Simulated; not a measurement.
All by the program, PBE, independent particles, with spin-orbit coupling, without spin polarisation; meshes and broadenings differ.

Order these by least direct gap, lowest first.
A. BaZrO3 (Pm-3m), 14.7 Å³ an atom
B. BaTiO3 (P4mm), 12.9 Å³ an atom
C. HfO2 (P2_1/c), 11.5 Å³ an atom
D. ZnInGaO4 (R3m), 12.2 Å³ an atom

D (1.05 eV), B (2.04 eV), A (3.37 eV), C (4.24 eV).

For reference: BaTiO3, least direct gap 2.04 eV, ε∞ = 6.69 along the first axis, strongest peak along the first axis at 4.16 eV; BaZrO3, least direct gap 3.37 eV, ε∞ = 4.98 along the first axis, strongest peak along the first axis at 6.29 eV; HfO2, least direct gap 4.24 eV, ε∞ = 5.14 along the first axis, strongest peak along the first axis at 5.91 eV; ZnInGaO4, least direct gap 1.05 eV, ε∞ = 4.81 along the first axis, strongest peak along the first axis at 8.64 eV.

Wall times in the study that this comes from, which may hold more runs than are used here (cutoff 420 eV), on shared hosts:

| run | level | formula | atoms | k-mesh | dense mesh | hardware | wall time |
| --- | --- | --- | --- | --- | --- | --- | --- |
| SCF and bands | PBE | BaTiO3 | 5 | 6×6×6 | – | 4 threads of Intel Xeon Platinum 8559C (Emerald Rapids) | 2.2 s |
| SCF and optical response | PBE, spin-orbit | BaTiO3 | 5 | 6×6×6 | 6×6×6 | 4 threads of Intel Xeon Platinum 8559C (Emerald Rapids) | 2.8 min |
| SCF and bands | PBE | BaZrO3 | 5 | 5×5×5 | – | 4 threads of AMD EPYC 9R45 (Zen 5) | 6.5 s |
| SCF and optical response | PBE, spin-orbit | BaZrO3 | 5 | 5×5×5 | 6×6×6 | 4 threads of AMD EPYC 9R45 (Zen 5) | 43 s |
| SCF and bands | PBE | HfO2 | 12 | 4×4×4 | – | 8 threads of Arm Neoverse V1 | 7.8 s |
| SCF and optical response | PBE, spin-orbit | HfO2 | 12 | 4×4×4 | 4×4×4 | 8 threads of Arm Neoverse V1 | 19 min |
| SCF and bands | PBE | ZnInGaO4 | 7 | 8×8×8 | – | 4 threads of Arm Neoverse V1 | 12 s |
| SCF and optical response | PBE, spin-orbit | ZnInGaO4 | 7 | 8×8×8 | 8×8×8 | 4 threads of Arm Neoverse V1 | 15 min |
